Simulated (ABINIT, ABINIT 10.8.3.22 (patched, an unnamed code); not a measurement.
**Quasiparticle gap of RbBr (Pm-3m) in ABINIT**

Wanted: ground state, empty states, screening and self-energy for RbBr (Pm-3m).

Calculated with ABINIT 10.8.3.22 (patched build); LDA and many-body steps on it, plane waves.

Most raw output is cut from this account.

### Step 1. The starting structure

Symmetry: Pm-3m, No. 221, cubic system. Conventional cell: a = 4.126 Å, b = 4.126 Å, c = 4.126 Å, α = 90.00°, β = 90.00°, γ = 90.00°. Rb has 8 Br at 3.57 Å nearest. Br has 8 Rb at 3.57 Å nearest. Farther neighbours and most contacts between anions are not listed.

The cell and positions are those that the Materials Project relaxed with its own functionals (PBE, PBE+U or r2SCAN), kept fixed. This is not the form that RbBr usually takes at ambient conditions.

### Step 2. Ground state

This step: ABINIT 10.8.3.22 (patched build); DFT, LDA, plane waves, norm-conserving pseudopotentials.

The ground-state density comes first.

run.abi

```
acell 3*1.0 Angstrom
rprim 
  4.126077300000 0.000000000000 0.000000000000
  0.000000000000 4.126077300000 0.000000000000
  0.000000000000 0.000000000000 4.126077300000
ntypat 2
znucl 37 35
natom 2
typat 1 2
xred 
  0.000000000000 0.000000000000 0.000000000000
  0.500000000000 0.500000000000 0.500000000000
pp_dirpath "pseudos"
pseudos "Rb.upf, Br.upf"
ecut 18
ngkpt 6 6 6
nshiftk 1
shiftk 0 0 0
kptopt 1
chksymbreak 0
nband 13
occopt 1
tolvrs 1e-10
nstep 60
prtwf 0
optforces 0
optstress 0
indata_prefix "in"
outdata_prefix "out"
tmpdata_prefix "tmp"
```

Started as:

```bash
$ abinit run.abi > log
```

It took 8.6 s on 1 MPI rank of Arm Neoverse V2, shared host; peak memory 0.06 GiB.

Numbers from this step:

```yaml
total_energy: -1170.5420 eV
gap: 3.673 eV
k_of_the_valence_top: 0.5, 0.5, 0
k_of_the_conduction_bottom: 0, 0, 0
least_direct_gap: 3.832 eV
```

The gap is indirect, with the least direct gap 0.16 eV higher.

### Step 3. Bands along the symmetry lines

The cheap functional maps the bands first; the places of the edges decide which points the dearer methods must see.

run.abi

```
acell 3*1.0 Angstrom
rprim 
  4.126077300000 0.000000000000 0.000000000000
  0.000000000000 4.126077300000 0.000000000000
  0.000000000000 0.000000000000 4.126077300000
ntypat 2
znucl 37 35
natom 2
typat 1 2
xred 
  0.000000000000 0.000000000000 0.000000000000
  0.500000000000 0.500000000000 0.500000000000
pp_dirpath "pseudos"
pseudos "Rb.upf, Br.upf"
ecut 18
iscf -2
irdden 1
kptopt 0
nkpt 50
kpt 
  0.00000000 0.00000000 0.00000000
  0.00000000 0.06250000 0.00000000
  0.00000000 0.12500000 0.00000000
  0.00000000 0.18750000 0.00000000
  0.00000000 0.25000000 0.00000000
  0.00000000 0.31250000 0.00000000
  0.00000000 0.37500000 0.00000000
  0.00000000 0.43750000 0.00000000
  0.00000000 0.50000000 0.00000000
  0.06250000 0.50000000 0.00000000
  0.12500000 0.50000000 0.00000000
  0.18750000 0.50000000 0.00000000
  0.25000000 0.50000000 0.00000000
  0.31250000 0.50000000 0.00000000
  0.37500000 0.50000000 0.00000000
  0.43750000 0.50000000 0.00000000
  0.50000000 0.50000000 0.00000000
  0.43750000 0.43750000 0.00000000
  0.37500000 0.37500000 0.00000000
  0.31250000 0.31250000 0.00000000
  0.25000000 0.25000000 0.00000000
  0.18750000 0.18750000 0.00000000
  0.12500000 0.12500000 0.00000000
  0.06250000 0.06250000 0.00000000
  0.00000000 0.00000000 0.00000000
  0.06250000 0.06250000 0.06250000
  0.12500000 0.12500000 0.12500000
  0.18750000 0.18750000 0.18750000
  0.25000000 0.25000000 0.25000000
  0.31250000 0.31250000 0.31250000
  0.37500000 0.37500000 0.37500000
  0.43750000 0.43750000 0.43750000
  0.50000000 0.50000000 0.50000000
  0.43750000 0.50000000 0.43750000
  0.37500000 0.50000000 0.37500000
  0.31250000 0.50000000 0.31250000
  0.25000000 0.50000000 0.25000000
  0.18750000 0.50000000 0.18750000
  0.12500000 0.50000000 0.12500000
  0.06250000 0.50000000 0.06250000
  0.00000000 0.50000000 0.00000000
  0.50000000 0.50000000 0.50000000
  0.50000000 0.50000000 0.43750000
  0.50000000 0.50000000 0.37500000
  0.50000000 0.50000000 0.31250000
  0.50000000 0.50000000 0.25000000
  0.50000000 0.50000000 0.18750000
  0.50000000 0.50000000 0.12500000
  0.50000000 0.50000000 0.06250000
  0.50000000 0.50000000 0.00000000
istwfk *1
nband 15
nbdbuf 2
tolwfr 1e-08
nstep 40
prtwf 0
prtvol 0
indata_prefix "in"
outdata_prefix "out"
tmpdata_prefix "tmp"
```

Started as:

```bash
$ abinit run.abi > log
```

Elapsed: 13 s, on 1 MPI rank; peak memory 0.07 GiB.

Numbers from this step:

```
gap                        : 3.673 eV
k of the valence top       : 0.5, 0.5, 0
k of the conduction bottom : 0, 0, 0
least direct gap           : 3.832 eV
```

The gap is 3.673 eV, as in the run before at this level.

The electronic bands at the labelled points (eV, zero at the top of the highest filled band; v1 is the highest filled band, c1 the lowest empty one):

```csv
point,v4,v3,v2,v1,c1,c2,c3,c4
Γ,-9.01,-0.16,-0.16,-0.16,3.67,5.32,5.32,9.82
halfway,-8.98,-1.12,-0.20,-0.20,5.00,5.78,6.54,9.59
X,-8.96,-1.80,-0.24,-0.24,6.62,6.77,7.34,8.49
halfway,-8.94,-1.45,-0.70,-0.12,5.88,6.43,8.07,8.56
M,-8.92,-1.08,-1.08,0.00,4.99,5.96,7.79,7.79
halfway,-8.96,-1.10,-0.70,-0.16,5.58,6.22,7.34,8.60
Γ,-9.01,-0.16,-0.16,-0.16,3.67,5.32,5.32,9.82
halfway,-9.07,-0.89,-0.78,-0.78,6.53,7.24,7.24,7.74
R,-9.25,-1.38,-1.38,-1.38,7.95,7.95,7.95,9.17
halfway,-9.10,-1.33,-0.87,-0.61,6.47,7.13,7.14,8.73
X,-8.96,-1.80,-0.24,-0.24,6.62,6.77,7.34,8.49
jump to R,-9.25,-1.38,-1.38,-1.38,7.95,7.95,7.95,9.17
halfway,-9.09,-1.23,-1.23,-0.78,6.14,7.54,7.76,7.76
M,-8.92,-1.08,-1.08,0.00,4.99,5.96,7.79,7.79
```

### Step 4. Empty states on the mesh, 4×4×4 mesh, 46 bands

The sums over transitions need many empty states on a uniform mesh; this step solves for them.

run.abi

```
acell 3*1.0 Angstrom
rprim 
  4.126077300000 0.000000000000 0.000000000000
  0.000000000000 4.126077300000 0.000000000000
  0.000000000000 0.000000000000 4.126077300000
ntypat 2
znucl 37 35
natom 2
typat 1 2
xred 
  0.000000000000 0.000000000000 0.000000000000
  0.500000000000 0.500000000000 0.500000000000
pp_dirpath "pseudos"
pseudos "Rb.upf, Br.upf"
ecut 18
ngkpt 4 4 4
nshiftk 1
shiftk 0 0 0
kptopt 1
chksymbreak 0
iscf -2
irdden 1
istwfk *1
nband 46
nbdbuf 4
tolwfr 1e-09
nstep 60
prtvol 0
indata_prefix "in"
outdata_prefix "out"
tmpdata_prefix "tmp"
```

Started as:

```bash
$ abinit run.abi > log
```

Wall time 11 s (1 MPI rank); peak memory 0.06 GiB.

This step gave:

* gap: 3.673 eV
* k of the valence top: 0.5, 0.5, 0
* k of the conduction bottom: 0, 0, 0
* least direct gap: 3.832 eV
* k points computed: 10
* lowest point of the top converged band, above the valence top: 30.42 eV

On this mesh the gap is 3.673 eV.

### Step 5. Screening, 4×4×4 mesh, 42 bands, screening to 98 eV

The RPA dielectric matrix is built and inverted for each q.

This step: RPA screening on LDA, plane waves, norm-conserving pseudopotentials.

Changes to run.abi since step 4:

```diff
@@ -20,10 +20,11 @@
 chksymbreak 0
-iscf -2
-irdden 1
 istwfk *1
-nband 46
-nbdbuf 4
-tolwfr 1e-09
-nstep 60
-prtvol 0
+occopt 1
+irdwfk 1
+optdriver 3
+nband 42
+ecuteps 3.6
+inclvkb 2
+awtr 1
+symchi 1
 indata_prefix "in"
```

Started as:

```bash
$ abinit run.abi > log
```

Elapsed: 16 s, on 1 MPI rank; peak memory 0.16 GiB.

Numbers from this step:

* ε∞ with local fields, on this mesh, along the program's q direction: 2.853
* the same without local fields: 3.385
* plasma frequency: 17.72 eV
* plane waves in the screening matrix: 171

Local fields lower ε∞ by 16 %. On a Γ-centred mesh this coarse the value itself is usually too large, while a short band sum pulls it down.

### Step 6. Self-energy, 4×4×4 mesh, 42 bands, screening to 98 eV

The self-energy is evaluated for the states that the input lists, and the levels follow from it, in one-shot runs by the linearised quasiparticle equation.

This step: G0W0 on LDA, plane waves, norm-conserving pseudopotentials.

Changes to run.abi since step 5:

```diff
@@ -23,8 +23,17 @@
 irdwfk 1
-optdriver 3
+optdriver 4
 nband 42
+gwcalctyp 0
+ecutsigx 18
+symsigma 1
+nkptgw 2
+kptgw 
+  0.5000000000 0.5000000000 0.0000000000
+  0.0000000000 0.0000000000 0.0000000000
+bdgw 
+  6 10
+  6 11
 ecuteps 3.6
-inclvkb 2
-awtr 1
-symchi 1
+irdscr 1
+ppmodel 1
 indata_prefix "in"
```

Started as:

```bash
$ abinit run.abi > log
```

Run time: 9.2 s. Hardware: 1 MPI rank; peak memory 0.18 GiB.

Numbers from this step:

```yaml
g0w0_gap_on_the_points_computed: 6.093 eV
starting_gap_on_the_mesh: 3.673 eV
k_of_the_valence_top: 0.5, 0.5, 0
k_of_the_conduction_bottom: 0, 0, 0
z_at_the_valence_top: 0.81
z_at_the_conduction_bottom: 0.858
least_direct_g0w0_gap_on_the_computed_points: 6.273 eV
```

The gap on the mesh goes from 3.67 eV to 6.09 eV, a correction of +2.42 eV.

Limits: finite bands, cutoff and mesh; no spin-orbit coupling; coarse k mesh. v1 is the top filled band, c1 the lowest empty one. The levels before and after the correction (eV, zero at the valence-band top of each column):

```csv
,conduction bottom,valence top
Kohn-Sham,3.67,0.00
G0W0,6.09,0.00
```

```csv
,level,energy (eV)
Kohn-Sham,(0.5 0.5 0) v3-v2,-1.078
Kohn-Sham,(0.5 0.5 0) v1,0.000
Kohn-Sham,(0.5 0.5 0) c1,4.993
Kohn-Sham,(0.5 0.5 0) c2,5.957
Kohn-Sham,Γ v3-v1,-0.159
Kohn-Sham,Γ c1,3.673
Kohn-Sham,Γ c2-c3,5.318
G0W0,(0.5 0.5 0) v3-v2,-1.235
G0W0,(0.5 0.5 0) v1,0.000
G0W0,(0.5 0.5 0) c1,7.546
G0W0,(0.5 0.5 0) c2,8.680
G0W0,Γ v3-v1,-0.180
G0W0,Γ c1,6.093
G0W0,Γ c2-c3,7.937
```

### Step 7. Where the time went

Times are wall times on 1 MPI rank of Arm Neoverse V2, shared host, good to a factor of about two.

```csv
step,time,share,memory (GiB)
ground state,8.6 s,15 %,0.06
bands along the symmetry lines,13 s,22 %,0.07
empty states on the mesh,11 s,20 %,0.06
screening,16 s,27 %,0.16
self-energy,9.2 s,16 %,0.18
```

### Step 8. Summary of results

```yaml
lda_gap: 3.67 eV, indirect
g0w0_gap_on_the_mesh: 6.09 eV
gw_settings: 4×4×4 mesh, 42 bands, screening to 98 eV, Godby-Needs plasmon pole
known_limits: not at the basis limit; no spin-orbit coupling; coarse k mesh
```

What this shows: G0W0 moves the gap on the mesh from 3.67 eV to 6.09 eV (+2.42 eV), with Z of 0.81 and 0.86 at the edges. Local fields lower the RPA ε∞ on this mesh from 3.39 to 2.85; a Γ-centred mesh this coarse tends to raise both, most where the direct gap is narrow, while a short band sum lowers them. Only 2 of the mesh's irreducible points were corrected, so a valley elsewhere could overtake. Bands and cutoff are finite, so the gap is not at the basis limit. The miss can reach some tenths of an eV and take either sign; the mesh is an error of its own. In the G0W0 run levels were corrected at 2 k points alone, so a gap called «on the mesh» is the least over those, and an edge elsewhere would be missed. The 4×4×4 mesh is coarse for this cell, which bears on the long-range parts of exchange and screening. The many-body steps are scalar-relativistic: spin-orbit coupling is not in them.

[Paths, hosts, dates, memory and timing lines, banners, echoed tables and standing remarks are left out of the program output.]

[Logs are printed without paths, hosts, clocks, repeated set-up lines and the standing remarks that a program may print on its own settings, such as how far it seeks lower states.]

[Runs of the session that timed out or met a known fault of the program may be left out.]

[Hosts, paths, dates, database ids (printed as entryN), source tags and the programs' standing remarks are cut or masked in the printed files.]

[G0W0 gaps are taken among the corrected bands and points alone; a level outside them can change the order at an edge.]

[Where the unnamed code stands beside ABINIT at settings called matched, ABINIT's density can come from a denser mesh and the files from another edition; pairs whose starting gaps differed by over 0.03 eV were left out, so agreement reads better than it is.]
